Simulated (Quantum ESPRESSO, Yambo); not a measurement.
Planning a run of Quantum ESPRESSO 7.5 on HfO2 (P2_1/c). The input:

```
&control
  calculation = 'scf'
  prefix = 'x'
  outdir = 'o'
  pseudo_dir = 'pseudo'
/
&system
  ibrav = 0
  nat = 12
  ntyp = 2
  ecutwfc = 72.0
  nbnd = 58
  force_symmorphic = .true.
/
&electrons
  conv_thr = 1e-10
  electron_maxstep = 80
  mixing_beta = 0.5
/
ATOMIC_SPECIES
  Hf 178.49 Hf.upf
  O 15.999 O.upf
CELL_PARAMETERS angstrom
  5.1180000000 0.0000000000 -0.0000000000
  0.0000000000 5.1857000000 0.0000000000
  -0.8586630598 0.0000000000 5.2138671406
ATOMIC_POSITIONS crystal
  Hf 0.2759908921 0.0420858354 0.2083569496
  Hf 0.7240091078 0.5420858354 0.2916430489
  Hf 0.7240091078 0.9579141646 0.7916430489
  Hf 0.2759908921 0.4579141646 0.7083569496
  O 0.4480941279 0.7579205393 0.4785120771
  O 0.5519058721 0.2579205393 0.0214879213
  O 0.5519058721 0.2420794607 0.5214879213
  O 0.4480941279 0.7420794607 0.9785120771
  O 0.0697803105 0.3337134223 0.3437065350
  O 0.9302196895 0.8337134223 0.1562934635
  O 0.9302196895 0.6662865777 0.6562934635
  O 0.0697803105 0.1662865777 0.8437065350
K_POINTS automatic
  4 4 4 0 0 0
```

```sh
OMP_NUM_THREADS=1 mpirun -n 8 pw.x -nk 8 -in pw.in > pw.out
```

**Question.** Estimate wall time and host memory on 8 MPI ranks of AMD EPYC 7R43, shared host.

It took 71 s; on shared hardware allow 35 s to 2.4 min. Peak host memory was 1.5 GiB.

[Paths, hosts, dates, memory and timing lines, banners, echoed tables and standing remarks are left out of the program output.]

[Logs are printed without paths, hosts, clocks, repeated set-up lines and the standing remarks that a program may print on its own settings, such as how far it seeks lower states.]

[Runs of the session that timed out or met a known fault of the program may be left out.]

[Hosts, paths, dates, database ids (printed as entryN), source tags and the programs' standing remarks are cut or masked in the printed files.]
